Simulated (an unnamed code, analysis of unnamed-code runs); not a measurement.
# The vacancy V_C in SiC (F-43m) at charge 0

How does the lattice of SiC (F-43m) respond to V_C at charge 0, and which states lie at the filling edge? The model is a cell of 54 host atoms with 1 C taken out.

Program: the unnamed code. Level of theory: plane-wave PAW DFT, PBE; relaxation and single points of a defect supercell. Results are calculated unless marked as measured.

**1. Set-up**

The cell holds 53 atoms: 27 Si and 26 C. Its edges and angles: a = 9.290 Å, b = 9.290 Å, c = 9.290 Å, α = 60.0°, β = 60.0°, γ = 60.0°. It derives from SiC (space group F-43m). Nearest the centre at fractional (0.417, 0.417, 0.417): Si32 at 1.90 Å, Si28 at 1.90 Å, Si27 at 1.90 Å, Si44 at 1.90 Å, C24 at 3.10 Å, C16 at 3.10 Å, C10 at 3.10 Å, C12 at 3.10 Å.

The host's dielectric constants go in as inputs: 7.06 for the electrons alone, 10.43 with the ions, computed on the host (DFPT, PBEsol, on the r2SCAN cell), and a cell off the functional's own equilibrium shifts the ionic part.

The cell's shortest repeat is 9.3 Å.

**2. Geometry, PBE**

Each atom starts 0.05 Å or so off its site in a random direction: a symmetric start keeps its symmetry, and would miss off-centre moves and Jahn–Teller distortions. Forces are taken at the zone centre alone.

q0.relax_smeared/input.yaml

```yaml
crystal:
  lattice:
    - [0.0, 6.56908479, 6.56908479]
    - [6.56908479, 0.0, 6.56908479]
    - [6.56908479, 6.56908479, 0.0]
  atoms:
    - { symbol: Si, position: [0.0, 0.0, 0.0] }
    - { symbol: C, position: [0.08333333, 0.08333333, 0.08333333] }
    - { symbol: Si, position: [0.0, 0.0, 0.33333333] }
    - { symbol: C, position: [0.08333333, 0.08333333, 0.41666667] }
    - { symbol: Si, position: [0.0, 0.0, 0.66666667] }
    - { symbol: C, position: [0.08333333, 0.08333333, 0.75] }
    - { symbol: Si, position: [0.0, 0.33333333, 0.0] }
    - { symbol: C, position: [0.08333333, 0.41666667, 0.08333333] }
    - { symbol: Si, position: [0.0, 0.33333333, 0.33333333] }
    - { symbol: C, position: [0.08333333, 0.41666667, 0.41666667] }
    - { symbol: Si, position: [0.0, 0.33333333, 0.66666667] }
    - { symbol: C, position: [0.08333333, 0.41666667, 0.75] }
    - { symbol: Si, position: [0.0, 0.66666667, 0.0] }
    - { symbol: C, position: [0.08333333, 0.75, 0.08333333] }
    - { symbol: Si, position: [0.0, 0.66666667, 0.33333333] }
    - { symbol: C, position: [0.08333333, 0.75, 0.41666667] }
    - { symbol: Si, position: [0.0, 0.66666667, 0.66666667] }
    - { symbol: C, position: [0.08333333, 0.75, 0.75] }
    - { symbol: Si, position: [0.33333333, 0.0, 0.0] }
    - { symbol: C, position: [0.41666667, 0.08333333, 0.08333333] }
    - { symbol: Si, position: [0.33333333, 0.0, 0.33333333] }
    - { symbol: C, position: [0.41666667, 0.08333333, 0.41666667] }
    - { symbol: Si, position: [0.33333333, 0.0, 0.66666667] }
    - { symbol: C, position: [0.41666667, 0.08333333, 0.75] }
    - { symbol: Si, position: [0.33333333, 0.33333333, 0.0] }
    - { symbol: C, position: [0.41666667, 0.41666667, 0.08333333] }
    - { symbol: Si, position: [0.33333333, 0.33333333, 0.33333333] }
    - { symbol: Si, position: [0.33333333, 0.33333333, 0.66666667] }
    - { symbol: C, position: [0.41666667, 0.41666667, 0.75] }
    - { symbol: Si, position: [0.33333333, 0.66666667, 0.0] }
    - { symbol: C, position: [0.41666667, 0.75, 0.08333333] }
    - { symbol: Si, position: [0.33333333, 0.66666667, 0.33333333] }
    - { symbol: C, position: [0.41666667, 0.75, 0.41666667] }
    - { symbol: Si, position: [0.33333333, 0.66666667, 0.66666667] }
    - { symbol: C, position: [0.41666667, 0.75, 0.75] }
    - { symbol: Si, position: [0.66666667, 0.0, 0.0] }
    - { symbol: C, position: [0.75, 0.08333333, 0.08333333] }
    - { symbol: Si, position: [0.66666667, 0.0, 0.33333333] }
    - { symbol: C, position: [0.75, 0.08333333, 0.41666667] }
    - { symbol: Si, position: [0.66666667, 0.0, 0.66666667] }
    - { symbol: C, position: [0.75, 0.08333333, 0.75] }
    - { symbol: Si, position: [0.66666667, 0.33333333, 0.0] }
    - { symbol: C, position: [0.75, 0.41666667, 0.08333333] }
    - { symbol: Si, position: [0.66666667, 0.33333333, 0.33333333] }
    - { symbol: C, position: [0.75, 0.41666667, 0.41666667] }
    - { symbol: Si, position: [0.66666667, 0.33333333, 0.66666667] }
    - { symbol: C, position: [0.75, 0.41666667, 0.75] }
    - { symbol: Si, position: [0.66666667, 0.66666667, 0.0] }
    - { symbol: C, position: [0.75, 0.75, 0.08333333] }
    - { symbol: Si, position: [0.66666667, 0.66666667, 0.33333333] }
    - { symbol: C, position: [0.75, 0.75, 0.41666667] }
    - { symbol: Si, position: [0.66666667, 0.66666667, 0.66666667] }
    - { symbol: C, position: [0.75, 0.75, 0.75] }
  host:
    repeats: [3, 3, 3]
    atoms:
      - { symbol: Si, position: [0.0, 0.0, 0.0] }
      - { symbol: C, position: [0.25, 0.25, 0.25] }
basis:
  ecutwfc: 420
  xc_grid: 2
hamiltonian:
  xc: pbe
  pseudopotentials: { kind: paw, paw: { folder: soft_1 } }
kpoints:
  mp_grid: { grid: [1, 1, 1] }
scf:
  occupations: { method: fermi_dirac, width: 0.01 }
  max_iter: 100
output:
  forces: true
  charged_corrections:
    epsilon: 7.06
    static_epsilon: 10.43
    defect_position: [0.416667, 0.416667, 0.416667]
relax:
  f_tol: 0.01
  max_steps: 80
  random_displacement: { amplitude: 0.05, seed: 210 }
checkpoint:
  write: "../q0.relax_smeared.run"
  compress: false
  write_wavefunctions: true
  write_every: 100000
```

Started as:

```sh
$ dft run input.yaml --threads 4 --pin off --max-ram 7536MiB --backend cpu --events-out ev --progress --plain --runs-dir out
```

Numbers of over 12 decimals in the logs are rounded to 6 here.

The log of the run:

```text
[... repeated set-up lines and file paths are left out, and long positions are rounded to six places ...]
Engine: dft, aarch64-unknown-linux-gnu
Pseudopotentials: kind: paw
Pseudopotential: Si, paw, valence charge 4, recommended cutoff 420 eV (normal), soft_1/Si.paw
Pseudopotential: C, paw, valence charge 4, recommended cutoff 420 eV (normal), soft_1/C.paw
Functional definition: PBE
  parameter kappa = 0.804
  parameter beta = 0.066725
  exchange = pbe_x(kappa = kappa, mu = beta*pi^2/3)
  correlation = pbe_c(beta = beta)
Crystal: 53 atoms, lattice volume = 566.950 Å³
Basis set: ecut = 420 eV, 11017 PW (Γ), exchange–correlation on 128×128×128 points (8 copies of the dense FFT grid, shifted against one another)
Bands: 159, of which v1, the nominal top of the filled ones, is band 106 counted from 1 (105 counted from 0)
Symmetry: 1 space group operations
k-points: 1
Non-local potential: Si, projectors of the file, l = 0: 2, l = 1: 2, l = 2: 1
Non-local potential: C, projectors of the file, l = 0: 2, l = 1: 2, l = 2: 1
PAW form: soft (Blöchl's): semilocal exchange-correlation on the pseudo side does not see the compensation charge
PAW one-centre angular grid: Si, 110 points (default); XC on 64 Gauss nodes
PAW one-centre angular grid: C, 110 points (default); XC on 64 Gauss nodes
Initial density: superposition of atomic densities (chi_scale 0.1, normalization cell, long waves kept (reshape's long-wave potential 0.09 eV rms))
Initial wavefunctions: pseudopotential atomic-orbital guess
Functional: x = pbe(κ = 0.804, μ = 0.219515), c = pbe(β = 0.066725)
SCF iter   1: F=—  HF=-23726.806230 eV  |F-HF|=—  |Δ(HF+E_count)|=         —  Δρ=1.40e-1  dr2=1.40e2  ethr=3.10e-3  ⟨swp⟩=6.0  Hψ=726  notcnv=0  defer=21
preconditioner: auto → Resta (q_TF=auto, 2.316 Å⁻¹)  ε∞=4.5  [insulator: Δε(μ)=0.132 eV  Ē_g=12.219 eV  σ=0.010 eV  W_gap=1.00  n_scr=112 (ndim 8)  ℏωp=22.7 eV  f_vac=0.000  D(μ)=0.53/eV (n_scr^D=0)  ε∞_Penn≈4.5]
SCF iter   2: F=—  HF=-23687.937247 eV  |F-HF|=—  |Δ(HF+E_count)|=    3.89e1  Δρ=5.38e-2  dr2=1.85e1  ethr=3.10e-3  ⟨swp⟩=4.0  Hψ=304  notcnv=0  defer=45
SCF iter   3: F=—  HF=-23683.880499 eV  |F-HF|=—  |Δ(HF+E_count)|=    4.06e0  Δρ=1.97e-2  dr2=2.32e0  ethr=3.10e-3  ⟨swp⟩=3.0  Hψ=295  notcnv=0  defer=45
SCF iter   4: F=—  HF=-23683.577836 eV  |F-HF|=—  |Δ(HF+E_count)|=   3.03e-1  Δρ=7.70e-3  dr2=3.68e-1  ethr=1.10e-3  ⟨swp⟩=2.0  Hψ=153  notcnv=0  defer=45
SCF iter   5: F=—  HF=-23683.613569 eV  |F-HF|=—  |Δ(HF+E_count)|=   3.57e-2  Δρ=5.76e-3  dr2=3.37e-1  ethr=1.74e-4  ⟨swp⟩=5.0  Hψ=204  notcnv=0  defer=42
SCF iter   6: F=—  HF=-23683.605862 eV  |F-HF|=—  |Δ(HF+E_count)|=   7.71e-3  Δρ=1.67e-3  dr2=2.90e-2  ethr=1.59e-4  ⟨swp⟩=1.0  Hψ=117  notcnv=0  defer=42
SCF iter   7: F=—  HF=-23683.610231 eV  |F-HF|=—  |Δ(HF+E_count)|=   4.37e-3  Δρ=1.60e-3  dr2=2.56e-2  ethr=1.37e-5  ⟨swp⟩=2.0  Hψ=129  notcnv=0  defer=42
SCF iter   8: F=—  HF=-23683.609686 eV  |F-HF|=—  |Δ(HF+E_count)|=   5.44e-4  Δρ=5.28e-4  dr2=3.56e-3  ethr=1.21e-5  ⟨swp⟩=2.0  Hψ=118  notcnv=0  defer=42
SCF iter   9: F=—  HF=-23683.609636 eV  |F-HF|=—  |Δ(HF+E_count)|=   5.08e-5  Δρ=4.07e-4  dr2=2.04e-3  ethr=1.68e-6  ⟨swp⟩=2.0  Hψ=155  notcnv=0  defer=42
SCF iter  10: F=—  HF=-23683.609910 eV  |F-HF|=—  |Δ(HF+E_count)|=   2.75e-4  Δρ=1.99e-4  dr2=5.05e-4  ethr=9.65e-7  ⟨swp⟩=1.0  Hψ=159  notcnv=0  defer=42
SCF iter  11: F=—  HF=-23683.609888 eV  |F-HF|=—  |Δ(HF+E_count)|=   2.21e-5  Δρ=3.71e-5  dr2=1.32e-5  ethr=2.38e-7  ⟨swp⟩=1.0  Hψ=117  notcnv=0  defer=42
SCF iter  12: F=—  HF=-23683.609888 eV  |F-HF|=—  |Δ(HF+E_count)|=   6.88e-7  Δρ=2.20e-5  dr2=7.15e-6  ethr=6.23e-9  ⟨swp⟩=2.0  Hψ=128  notcnv=0  defer=42
SCF iter  13: F=-23683.609886 eV  HF=-23683.609887 eV  |F-HF|=1.44e-6  |Δ(HF+E_count)|=   1.51e-7  Δρ=1.23e-5  dr2=2.02e-6  ethr=1.18e-9  ⟨swp⟩=4.0  Hψ=468  notcnv=0
SCF 1 converged in 13 iterations: F = -23683.609886 eV  dr2 = 2.02e-6
  greatest PAW one-centre occupation: 0.639 electrons in one spin orbital (limit 2), on the C atom at site 21 (counted from 0), in its partial waves of l = 0
relax step   1: F+E_penalty+E_count = -23683.60988604 eV  Δ(F+E_penalty+E_count) = +0.000e0 eV  max|allowed force component| = 1.900e0 eV/Å  Δτ_max = 0.0000 Å  (13 SCF iters, dr2 threshold 2.50e-6 eV, accepted)
[... the SCF cycles and remarks between the steps are left out from here to the last step ...]
relax step   2: F+E_penalty+E_count = -23684.96617731 eV  Δ(F+E_penalty+E_count) = -1.356e0 eV  max|allowed force component| = 1.183e0 eV/Å  Δτ_max = 0.0948 Å  (7 SCF iters, dr2 threshold 1.00e-4 eV, accepted)
relax step   3: F+E_penalty+E_count = -23685.52007945 eV  Δ(F+E_penalty+E_count) = -5.539e-1 eV  max|allowed force component| = 5.379e-1 eV/Å  Δτ_max = 0.1126 Å  (5 SCF iters, dr2 threshold 8.74e-5 eV, accepted)
relax step   4: F+E_penalty+E_count = -23685.65616657 eV  Δ(F+E_penalty+E_count) = -1.361e-1 eV  max|allowed force component| = 2.733e-1 eV/Å  Δτ_max = 0.0542 Å  (5 SCF iters, dr2 threshold 5.98e-5 eV, accepted)
relax step   5: F+E_penalty+E_count = -23685.68092675 eV  Δ(F+E_penalty+E_count) = -2.476e-2 eV  max|allowed force component| = 1.052e-1 eV/Å  Δτ_max = 0.0163 Å  (4 SCF iters, dr2 threshold 1.55e-5 eV, accepted)
relax step   6: F+E_penalty+E_count = -23685.68628923 eV  Δ(F+E_penalty+E_count) = -5.362e-3 eV  max|allowed force component| = 6.247e-2 eV/Å  Δτ_max = 0.0121 Å  (5 SCF iters, dr2 threshold 1.64e-6 eV, accepted)
relax step   7: F+E_penalty+E_count = -23685.68985303 eV  Δ(F+E_penalty+E_count) = -3.564e-3 eV  max|allowed force component| = 5.135e-2 eV/Å  Δτ_max = 0.0138 Å  (6 SCF iters, dr2 threshold 5.78e-7 eV, accepted)
relax step   8: F+E_penalty+E_count = -23685.69191211 eV  Δ(F+E_penalty+E_count) = -2.059e-3 eV  max|allowed force component| = 3.212e-2 eV/Å  Δτ_max = 0.0173 Å  (5 SCF iters, dr2 threshold 9.30e-7 eV, accepted)
relax step   9: F+E_penalty+E_count = -23685.69263598 eV  Δ(F+E_penalty+E_count) = -7.239e-4 eV  max|allowed force component| = 2.899e-2 eV/Å  Δτ_max = 0.0086 Å  (5 SCF iters, dr2 threshold 4.03e-7 eV, accepted)
relax step  10: F+E_penalty+E_count = -23685.69228703 eV  Δ(F+E_penalty+E_count) = +3.489e-4 eV  max|allowed force component| = 5.511e-2 eV/Å  Δτ_max = 0.0076 Å  (5 SCF iters, dr2 threshold 3.29e-7 eV, rejected (line search))
relax step  11: F+E_penalty+E_count = -23685.69272485 eV  Δ(F+E_penalty+E_count) = -8.888e-5 eV  max|allowed force component| = 1.897e-2 eV/Å  Δτ_max = 0.0032 Å  (5 SCF iters, accepted)
relax step  12: F+E_penalty+E_count = -23685.69277635 eV  Δ(F+E_penalty+E_count) = -5.150e-5 eV  max|allowed force component| = 5.559e-3 eV/Å  Δτ_max = 0.0014 Å  (4 SCF iters, dr2 threshold 1.54e-7 eV, accepted)
iter 1 solved again at ethr=2.34e-11 eV; its pass at ethr=3.10e-3 eV (dr2=4.97e-8 eV) is discarded
SCF iter   1: F=—  HF=-23685.692796 eV  |F-HF|=—  |Δ(HF+E_count)|=         —  Δρ=3.20e-6  dr2=4.98e-8  ethr=2.34e-11  ⟨swp⟩=1.0  Hψ=442  notcnv=0  defer=45
SCF iter   2: F=-23685.692776 eV  HF=-23685.692776 eV  |F-HF|=1.50e-9  |Δ(HF+E_count)|=   1.92e-5  Δρ=1.75e-6  dr2=1.72e-8  ethr=2.34e-11  ⟨swp⟩=5.0  Hψ=525  notcnv=0
SCF 13 converged in 2 iterations: F = -23685.692776 eV  dr2 = 1.72e-8
relax step  13: F+E_penalty+E_count = -23685.69277636 eV  Δ(F+E_penalty+E_count) = -7.243e-9 eV  max|allowed force component| = 5.545e-3 eV/Å  Δτ_max = 0.0000 Å  (2 SCF iters, accepted)
NSCF: frozen V_eff on 1 k-points
the band table was solved once a step of the walk had ended and its energy, with any forces and stress, was formed, with the checks that follow a solve (851 applications of the Hamiltonian). They found nothing against the state; [...]
SCF converged after 2 iterations
Free energy (F): -23685.692776 eV
Harris-Foulkes:  -23685.692776 eV  (|F-HF|=1.50e-9)
Internal energy: -23685.692776 eV  (E = F + TS)
E sigma→0 (E₀):  -23685.692776 eV
Fermi energy:    11.300297 eV
--- Per-component energies (eV) ---
  E_band       = 741.839893
  E_kinetic    = 3525.976115
  E_local      = -2692.221818  (includes V_loc(G=0)·N_el)
  E_nonlocal   = 1179.486516
  E_hartree    = 919.870335
  E_xc         = -2794.515271
  E_vxc        = -2862.267118  (∫ρ·V_xc dr)
  E_paw        = -16416.767235  (= ΣΔE_a)
  E_vpaw       = -248.875689  (= ΣTr[D̂ρ^β])
  E_aug_tail   = 0.001383  (compensation charges beyond the density's cutoff)
  E_ewald      = -7407.522801
  E_smearing   = -0.000000  (= −TS)
  E_closure    = 0.000000  (closes the sum)
  Σ components = -23685.692776   (vs F -23685.692776, Δ=0.00e0)
--- Forces (eV/Å), atoms counted from 1 ---
  atom   1  Si     0.00094997     0.00057753     0.00289309
  atom   2  C      0.00023582    -0.00021449    -0.00084119
  [... 7 atoms left out ...]
  atom  10  C     -0.00000440     0.00128956    -0.00076861
  [... 1 atom left out ...]
  atom  12  C     -0.00030706    -0.00024389    -0.00145353
  [... 3 atoms left out ...]
  atom  16  C      0.00138794    -0.00118885     0.00032129
  [... 7 atoms left out ...]
  atom  24  C     -0.00069257    -0.00133074    -0.00057908
  [... 2 atoms left out ...]
  atom  27  Si    -0.00001349    -0.00046774    -0.00361539
  atom  28  Si     0.00006585     0.00019682    -0.00234391
  atom  29  C      0.00000290    -0.00069811     0.00014795
  [... 1 atom left out ...]
  atom  31  C     -0.00000331    -0.00013003    -0.00040721
  atom  32  Si    -0.00554527    -0.00205612     0.00253837
  [... 11 atoms left out ...]
  atom  44  Si     0.00459802     0.00159257     0.00114373
  [... 9 atoms left out ...]
  max |Σ_I F_I| component: 1.17e-5 eV/Å
--- Band table (eV) ---
  k-point 0: bands = ["-6.0097", "-4.1033", "-4.0861", "-4.0726", [... 151 left out ...] "16.9256", "16.9322", "16.9957", "17.0220"]
--- Relaxed structure (13 steps of the walk, 12 accepted, 0 SCFs on fresh bases) ---
  F+E_penalty+E_count = -23685.69277636 eV   max|allowed force component| = 5.545e-3 eV/Å
  atoms:
    - { symbol: Si, position: [-0.001206, -0.001708, 0.001210] }
    - { symbol: C, position: [0.082318, 0.081818, 0.083789] }
    [... 7 atoms left out ...]
    - { symbol: C, position: [0.080206, 0.416000, 0.418212] }
    [... 1 atom left out ...]
    - { symbol: C, position: [0.080215, 0.415994, 0.751674] }
    [... 3 atoms left out ...]
    - { symbol: C, position: [0.095638, 0.741677, 0.414395] }
    [... 7 atoms left out ...]
    - { symbol: C, position: [0.416492, 0.079709, 0.751685] }
    [... 2 atoms left out ...]
    - { symbol: Si, position: [0.326377, 0.325886, 0.338931] }
    - { symbol: Si, position: [0.326377, 0.325873, 0.674916] }
    - { symbol: C, position: [0.415903, 0.415405, 0.747265] }
    [... 1 atom left out ...]
    - { symbol: C, position: [0.417660, 0.751205, 0.075673] }
    - { symbol: Si, position: [0.369621, 0.653579, 0.321479] }
    [... 11 atoms left out ...]
    - { symbol: Si, position: [0.654075, 0.369135, 0.321424] }
    [... 9 atoms left out ...]
```

It took 21 s on 4 threads of Arm Neoverse V2, shared host; peak memory 0.63 GiB; 77 s of CPU time.

Step by step:

```csv
step,energy less that of the first step (eV),largest force component (eV/Å)
1,0.0000,1.8999
2,-1.3563,1.1827
3,-1.9102,0.5379
4,-2.0463,0.2733
5,-2.0710,0.1052
6,-2.0764,0.0625
7,-2.0800,0.0513
8,-2.0820,0.0321
9,-2.0828,0.0290
10,-2.0824,0.0551
11,-2.0828,0.0190
12,-2.0829,0.0056
13,-2.0829,0.0055
```

Relaxation step 10 was tried and not accepted.

The atoms that moved most (Å, from the sites as typed, ahead of the random displacement, the mean shift of all atoms taken out):

```csv
atom,dx,dy,dz,length
Si44,0.160,-0.161,0.157,0.276
Si32,-0.160,0.161,0.157,0.276
C16,-0.066,0.066,0.031,0.099
C39,0.066,-0.066,0.031,0.098
Si28,0.009,0.009,-0.090,0.091
Si27,-0.009,-0.009,-0.090,0.090
C33,0.044,0.039,0.020,0.062
C43,-0.044,-0.039,0.020,0.062
```

The largest force component ends at 0.0055 eV/Å, within the tolerance of 0.01 eV/Å. The energy fell by 2.08 eV, counted from the randomly displaced start.

Neighbours of the ideal centre at the end:

```csv
atom,distance (Å)
Si32,1.815
Si44,1.819
Si28,1.960
Si27,1.964
C16,3.001
C39,3.006
C29,3.062
C26,3.067
C12,3.119
C24,3.121
C10,3.122
C22,3.124
```

(Continued in part 2 of 2.)

[Logs are printed without paths, hosts, clocks, repeated set-up lines and the standing remarks that a program may print on its own settings, such as how far it seeks lower states.]

[Hosts, paths, dates, database ids (printed as entryN), source tags and the programs' standing remarks are cut or masked in the printed files.]

[A defect's name tells the site on which it was built; relaxed atoms can leave that site.]

[For some hosts the program warned that the k-mesh of the response run may be too coarse for force constants and the static dielectric constant; such warnings are not shown here.]
